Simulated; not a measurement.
# The vacancy V_P in BP (F-43m) at charge +2, part 2 of 2

One charge state (+2) of a vacancy in BP (F-43m), run in a cell of 54 host atoms with 1 P taken out.

Plane-wave PAW DFT, r2SCAN; relaxation and single points of a defect supercell at fixed charge in a uniform background.

So far: The starting structure; Geometry, r2SCAN.

**2. Geometry, r2SCAN (continued)**

Level of this step: plane-wave PAW DFT, r2SCAN; relaxation of all atoms of a defect supercell at fixed charge in a uniform background; PAW set soft_1.

Step by step:

| step | energy less that of the first step (eV) | largest force component (eV/Å) |
| --- | --- | --- |
| 1 | 0.0000 | 1.8106 |
| 2 | -1.7143 | 1.0455 |
| 3 | -2.2031 | 0.4047 |
| 4 | -2.2527 | 0.0528 |
| 5 | -2.2544 | 0.0514 |
| 6 | -2.2562 | 0.0811 |
| 7 | -2.2582 | 0.0606 |
| 8 | -2.2590 | 0.0588 |
| 9 | -2.2590 | 0.0480 |
| 10 | -2.2604 | 0.0055 |
| 11 | -2.2604 | 0.0055 |
| 12 | -2.2604 | 0.0012 |
| 13 | -2.2604 | 0.0007 |
| 14 | -2.2604 | 0.0007 |
| 15 | -2.2604 | 0.0012 |
| 16 | -2.2604 | 0.0018 |
| 17 | -2.2604 | 0.0024 |
| 18 | -2.2604 | 0.0028 |
| 19 | 8.3310 | 4.8795 |
| 20 | -2.2604 | 0.0024 |
| 21 | -2.2604 | 0.0036 |
| 22 | -2.2605 | 0.0042 |

Relaxation step 19 was tried and not accepted.

The atoms that moved most (Å, from the sites as typed, ahead of the random displacement, the mean shift of all atoms taken out):

| atom | dx | dy | dz | length |
| --- | --- | --- | --- | --- |
| B28 | -0.188 | 0.190 | -0.187 | 0.327 |
| B16 | 0.189 | -0.188 | -0.188 | 0.326 |
| B32 | -0.188 | -0.187 | 0.189 | 0.326 |
| B34 | 0.176 | 0.176 | 0.176 | 0.305 |
| P45 | -0.022 | -0.001 | -0.002 | 0.022 |
| P21 | -0.002 | 0.003 | 0.022 | 0.022 |
| P25 | -0.003 | 0.022 | 0.003 | 0.022 |
| P51 | 0.003 | -0.002 | 0.022 | 0.022 |

The largest force component ends at 0.0042 eV/Å, within the tolerance of 0.02 eV/Å. The energy fell by 2.26 eV, counted from the randomly displaced start.

Neighbours of the ideal centre at the end:

| atom | distance (Å) |
| --- | --- |
| B34 | 2.296 |
| B28 | 2.317 |
| B32 | 2.320 |
| B16 | 2.326 |
| P27 | 3.253 |
| P21 | 3.255 |
| P11 | 3.255 |
| P15 | 3.257 |
| P6 | 3.257 |
| P25 | 3.257 |
| P4 | 3.258 |
| P8 | 3.260 |
| P13 | 3.261 |
| P47 | 3.263 |
| P45 | 3.263 |
| P51 | 3.264 |

**3. Levels and charges at this geometry**

This run also reports how far each state near the gap is spread, and the spin density at the nuclei.

The input, qp2_M1.point/input.yaml:

```yaml
crystal:
  checkpoint: "../qp2_M1.relax.run"
  host: checkpoint
total_charge: 2
basis:
  ecutwfc: 500
  xc_grid: 2
hamiltonian:
  xc: r2scan
  pseudopotentials: { kind: paw, paw: { folder: soft_1 } }
kpoints:
  mp_grid: { grid: [2, 2, 2], shift: [0.5, 0.5, 0.5] }
magnetization:
  spin_polarized: true
  initial_magnetization: 1
  spin_locking: { lock_magnetization: hard }
scf:
  occupations: { method: fixed }
  max_iter: 60
output:
  forces: true
  eigenvalues: true
  charged_corrections:
    epsilon: 9.31
    static_epsilon: 9.42
    defect_position: [0.25, 0.583333, 0.583333]
  eigenstates: { localisation: true }
  populations: true
  efg: {}
checkpoint:
  read: "../qp2_M1.relax.run"
  write: "../qp2_M1.point.run"
  compress: false
  write_wavefunctions: false
  write_every: 100000
```

On the command line:

```sh
dft run input.yaml --threads 4 --pin off --max-ram 7536MiB --backend cpu --events-out ev --progress --plain --runs-dir out
```

Numbers of over 12 decimals in the logs are rounded to 6 here.

The program printed:

```text
[...]
crystal.checkpoint: the structure is that of <dir>, a `relax` run, at its step 22: its result, under r2scan at a charge of 2 e; 53 atoms read, 0 with a starting moment; crystal.structure_sha256 for this input is
[...]
Crystal: 53 atoms, lattice volume = 658.912 Å³
Basis set: ecut = 500 eV, 16625 PW (Γ), exchange–correlation on 144×144×144 points (8 copies of the dense FFT grid, shifted against one another)
Bands: 158, of which v1, the nominal top of the filled ones, is band 105 counted from 1 (104 counted from 0)
Symmetry: 1 space group operations
[...]
k-points: 4 of 8 (time reversal used)
[...]
Stability of the state it starts from, as read at its close in the collinear treatment: not read, because the mixer in use, unlike msr1, does not test its closes by its own steps (another_mixer); its run was given moments
Starting moments: Σ|m| = 1 μB on 53 of 53 sites; this step starts from the density that it was given
[...]
SCF iter   1: F=—  HF=-24002.221450 eV  |F-HF|=—  |Δ(HF+E_count)|=         —  Δρ=3.43e-7 (↑3.33e-7 ↓3.43e-7)  dr2=1.90e-9  dr2_τ=3.09e-12  dr2_m=2.83e-12  M=1.000 μB ∫|m|=1.153 μB  β_m=1.20  ethr=2.87e-12  ⟨swp⟩=3.6  Hψ=2945  notcnv=0
[...]
SCF iter   2: F=-24002.221450 eV  HF=-24002.221450 eV  |F-HF|=3.82e-10  |Δ(HF+E_count)|=  3.09e-10  Δρ=2.59e-7 (↑2.56e-7 ↓2.59e-7)  dr2=1.11e-9  dr2_τ=1.60e-12  dr2_m=4.19e-13  M=1.000 μB ∫|m|=1.153 μB  ethr=1.00e-12  ⟨swp⟩=1.0  Hψ=1296  notcnv=0
SCF 1 converged in 2 iterations: F = -24002.221450 eV  dr2 = 1.11e-9
[...]
this state was not tested for a lower state beside it, because the mixer in use, unlike msr1, does not test its closes by its own steps (another_mixer; see scf.mixing.algorithm and scf.lower_state_search)
SCF converged after 2 iterations
Magnetization: 1.0000 μB (105.0000 up, 104.0000 down)
Absolute magnetization: 1.1559 μB (∫|ρ↑−ρ↓|, with the PAW one-centre terms)
[...]
Per-site moments (μB) at R_I (Å): [(0.0039944, 0.819496), (0.00211075, 0.821953), (0.00266795, 0.817826), [... 50 left out ...]
Free energy (F): -24002.221450 eV
[...]
Internal energy: -24002.221450 eV  (E = F + TS)
E sigma→0 (E₀):  -24002.221450 eV
Fermi energy:    7.900538 (↑ 7.940646, ↓ 7.804310) eV
[...]
--- Forces (eV/Å), atoms counted from 1 ---
  atom   1  B     -0.00169758     0.00244208    -0.00198041
  atom   2  P      0.00191813    -0.00411018     0.00072955
  [... 3 atoms left out ...]
  atom   6  P      0.00016418     0.00067952    -0.00067826
  [... 4 atoms left out ...]
  atom  11  P      0.00191192    -0.00121713     0.00083501
  [... 3 atoms left out ...]
  atom  15  P      0.00070181    -0.00298240     0.00055809
  atom  16  B     -0.00053218     0.00036931    -0.00178136
  [... 4 atoms left out ...]
  atom  21  P     -0.00034586     0.00064200     0.00020065
  [... 3 atoms left out ...]
  atom  25  P      0.00180232    -0.00018469     0.00028205
  [... 1 atom left out ...]
  atom  27  P      0.00015015    -0.00313479     0.00019054
  atom  28  B      0.00002981     0.00074301    -0.00060390
  [... 3 atoms left out ...]
  atom  32  B     -0.00204619    -0.00080575    -0.00010034
  [... 1 atom left out ...]
  atom  34  B     -0.00024211     0.00340673     0.00029718
  [... 19 atoms left out ...]
  max |Σ_I F_I| component: 4.25e-3 eV/Å
--- PAW observables at the nuclei: V_zz in 10²¹ V/m², potentials from the cell's mean, atoms counted from 1 ---
  [... 10 lines on atoms farther from the defect left out ...]
  atom   6  P  V_zz =    +1.245836   η = 0.4533   by run symmetry: allowed
            electrostatic potential = -1493.889934 V   contact ρ = 16084.312277 e/Å³   contact ρ_s (e/Å³): all electrons -0.009979, valence -0.006525
  [... 8 lines on atoms farther from the defect left out ...]
  atom  11  P  V_zz =    +1.285401   η = 0.3556   by run symmetry: allowed
[...]
atom  15  P  V_zz =    +1.234876   η = 0.1652   by run symmetry: allowed
[...]
atom  16  B  V_zz =    +3.058333   η = 0.0188   by run symmetry: allowed
[...]
atom  21  P  V_zz =    +1.274093   η = 0.4586   by run symmetry: allowed
[...]
atom  25  P  V_zz =    +1.301437   η = 0.4526   by run symmetry: allowed
[...]
atom  27  P  V_zz =    +1.358803   η = 0.5175   by run symmetry: allowed
[...]
atom  28  B  V_zz =    +3.040316   η = 0.0094   by run symmetry: allowed
[...]
atom  32  B  V_zz =    +3.046078   η = 0.0134   by run symmetry: allowed
[...]
atom  34  B  V_zz =    +2.771996   η = 0.0199   by run symmetry: allowed
[...]
--- Charged-cell corrections in eV (Makov–Payne, q = +2.000 e, ε = 9.310 of the electrons, 9.420 with the ions) ---
[...]
E_corr1          = +1.026745  (monopole, q²α_M/2εL)
  F Makov-Payne    = n/a  (the rows are of the electrons' constant alone; dft place-levels tells what screens the charge)
[...]
--- Band table (eV; the first three rows and the last of 8) ---
[...]
[... further k-points left out ...]
--- Löwdin populations: 53 sites ---
  site symbol       q [e]    m [muB]
     0      B      3.5735     0.0056
     1      P      4.3111     0.0019
  [... 3 atoms left out ...]
     5      P      4.2947    -0.0049
  [... 4 atoms left out ...]
    10      P      4.2931    -0.0117
  [... 3 atoms left out ...]
    14      P      4.2933    -0.0109
    15      B      3.3551     0.1693
  [... 4 atoms left out ...]
    20      P      4.2949    -0.0066
  [... 3 atoms left out ...]
    24      P      4.2950    -0.0075
  [... 1 atom left out ...]
    26      P      4.2927    -0.0127
    27      B      3.3559     0.1594
  [... 3 atoms left out ...]
    31      B      3.3558     0.1621
  [... 1 atom left out ...]
    33      B      3.3824     0.2647
  [... 19 atoms left out ...]
  spilling = 0.008322 (of n_electrons = 209.000000)
```

It took 30 s on 4 threads of Intel Xeon Platinum 8375C at 2.90GHz (Ice Lake), shared host; peak memory 3 GiB; 1.9 min of CPU time.

From eigenstates.tsv, first k-point; energies on the run's zero. The participation number counts the atoms that a state is spread over, of 53; bands count from 0.

| spin | band | energy (eV) | occupation | participation | largest share on | share |
| --- | --- | --- | --- | --- | --- | --- |
| down | 98 | 6.804 | 1.00 | 44.6 | B40 | 0.03 |
| down | 99 | 7.013 | 1.00 | 47.7 | B14 | 0.03 |
| down | 100 | 7.051 | 1.00 | 47.8 | B26 | 0.03 |
| down | 101 | 7.109 | 1.00 | 44.8 | B9 | 0.04 |
| down | 102 | 7.769 | 1.00 | 11.0 | B28 | 0.16 |
| down | 103 | 7.804 | 1.00 | 45.5 | B9 | 0.03 |
| down | 104 | 7.860 | 0.00 | 45.0 | B9 | 0.04 |
| down | 105 | 9.812 | 0.00 | 8.6 | B34 | 0.32 |
| down | 106 | 10.043 | 0.00 | 17.3 | B28 | 0.18 |
| down | 107 | 10.051 | 0.00 | 17.8 | B16 | 0.19 |
| down | 108 | 10.369 | 0.00 | 39.2 | B28 | 0.08 |
| up | 99 | 6.998 | 1.00 | 47.3 | B14 | 0.03 |
| up | 100 | 7.012 | 1.00 | 47.3 | B26 | 0.03 |
| up | 101 | 7.078 | 1.00 | 44.9 | B9 | 0.04 |
| up | 102 | 7.270 | 1.00 | 11.0 | B34 | 0.15 |
| up | 103 | 7.774 | 1.00 | 44.7 | B9 | 0.04 |
| up | 104 | 7.795 | 1.00 | 44.5 | B9 | 0.04 |
| up | 105 | 9.296 | 0.00 | 6.6 | B34 | 0.37 |
| up | 106 | 9.751 | 0.00 | 9.3 | B16 | 0.29 |
| up | 107 | 9.755 | 0.00 | 9.2 | B28 | 0.25 |
| up | 108 | 10.310 | 0.00 | 48.7 | B16 | 0.04 |
| up | 109 | 10.316 | 0.00 | 49.0 | B28 | 0.04 |

Valence electrons by atom (Löwdin), nearest atoms first, with the excess over far atoms of the same element, which can also hold differences between inequivalent host sites (the log counts sites from 0):

| atom | distance from the centre (Å) | electrons | excess |
| --- | --- | --- | --- |
| B34 | 2.30 | 3.382 | -0.174 |
| B28 | 2.32 | 3.356 | -0.200 |
| B32 | 2.32 | 3.356 | -0.200 |
| B16 | 2.33 | 3.355 | -0.201 |
| P27 | 3.25 | 4.293 | -0.014 |
| P21 | 3.25 | 4.295 | -0.012 |
| P11 | 3.25 | 4.293 | -0.014 |
| P15 | 3.26 | 4.293 | -0.013 |

The largest moments in the atoms' spheres: B34 0.09, B16 0.06, B32 0.06, B28 0.05, B24 0.01, B20 0.01 μB.

Isotropic hyperfine couplings from the contact spin densities (Fermi contact term with core polarisation, no dipolar part), the largest:

| atom | isotope | distance from the centre (Å) | contact spin density (e/Å³) | A (MHz) |
| --- | --- | --- | --- | --- |
| B34 | 11B | 2.30 | 0.217 | 46.1 |
| B16 | 11B | 2.33 | 0.190 | 40.4 |
| B32 | 11B | 2.32 | 0.181 | 38.5 |
| B28 | 11B | 2.32 | 0.176 | 37.4 |
| B52 | 11B | 5.01 | 0.0889 | 18.9 |
| B22 | 11B | 5.02 | 0.0883 | 18.8 |
| B30 | 11B | 5.02 | 0.0883 | 18.8 |
| P15 | 31P | 3.26 | -0.0616 | -16.5 |
| P11 | 31P | 3.25 | -0.0602 | -16.2 |
| P27 | 31P | 3.25 | -0.0582 | -15.6 |

From the caveats of place-levels on the r2SCAN run of this state at a 2×2×2 shifted mesh, each cut to its opening words:

- charge +2 (1 μB): it parts from the run at its places by a charge that spreads by about 1.4 Å along one vector (1.4 Å or more is wide), by its potential at epsilon 9.31, taken [...]
- charge +2 (1 μB): a band-filling correction moves a carrier to the host's band edge, which changes its energy by -0.490 eV
- charge +2 (1 μB): its alignment with the host at atomic sites is doubtful: the mean over the far sites moves by -0.2194 eV from their farther parts to their nearer, more than [...]
- charge +2 (1 μB): flagged: stability check not made

**4. Outcome**

| Property | Result |
| --- | --- |
| charge | +2 |
| total moment | 1.00 μB, locked in the input |
| energy gained in the first finished relaxation of this state as set up | 2.26 eV, from the randomly displaced start |
| largest displacement from the ideal sites | 0.33 Å |
| atoms nearest to the centre | B 2.30, B 2.32, B 2.32, B 2.33, P 3.25, P 3.25, P 3.25, P 3.26, P 3.26, P 3.26, P 3.26, P 3.26, P 3.26, P 3.26 Å |
| states at the filling edge | highest filled above lowest empty |

What this shows: At charge +2 the cell relaxes by 2.26 eV from its start (a figure that depends in part on that start) in its first finished relaxation; after the last one (r2SCAN) atoms stand up to 0.33 Å from the ideal sites. place-levels (r2SCAN) holds charge +2 at 1 μB, and puts (+3/+2) at 0.00 eV (with band filling) (no change of the lowest state) and (+2/+1) at -0.14 eV (with band filling) (no change of the lowest state) above the valence top, with a gap of 1.47 eV. The energy fell by 2.260 eV from the randomly displaced start; against the sites as typed, B28 ends farthest off, by 0.33 Å, once the mean shift is taken out. Against a neutral run at the same places, place-levels reads the difference in charge as wide (1.44 Å where it is widest against the cell, wide from 1.38 Å); the carrier so read can be that of either run. Under r2SCAN at a 2×2×2 shifted mesh, the highest filled level lies above the lowest empty one, over k-points or spin channels, which fixed occupations don't describe. Under r2SCAN at a 2×2×2 shifted mesh, the place-levels run that reads this state adds a band-filling term of -0.49 eV, which it does where it finds carriers beyond a band edge of the host. Under r2SCAN the spin or a carrier reads as spread out; as far as it is, those hyperfine couplings shrink as the cell grows and aren't those of a centre alone. Limits: r2SCAN makes the gap too small and tends to spread out bound carriers.

[Logs are printed without paths, hosts, clocks, repeated set-up lines and the standing remarks that a program may print on its own settings, such as how far it seeks lower states.]

[Hosts, paths, dates, database ids (printed as entryN), source tags and the programs' standing remarks are cut or masked in the printed files.]

[A defect's name tells the site on which it was built; relaxed atoms can leave that site.]

[For some hosts the program warned that the k-mesh of the response run may be too coarse for force constants and the static dielectric constant; such warnings are not shown here.]
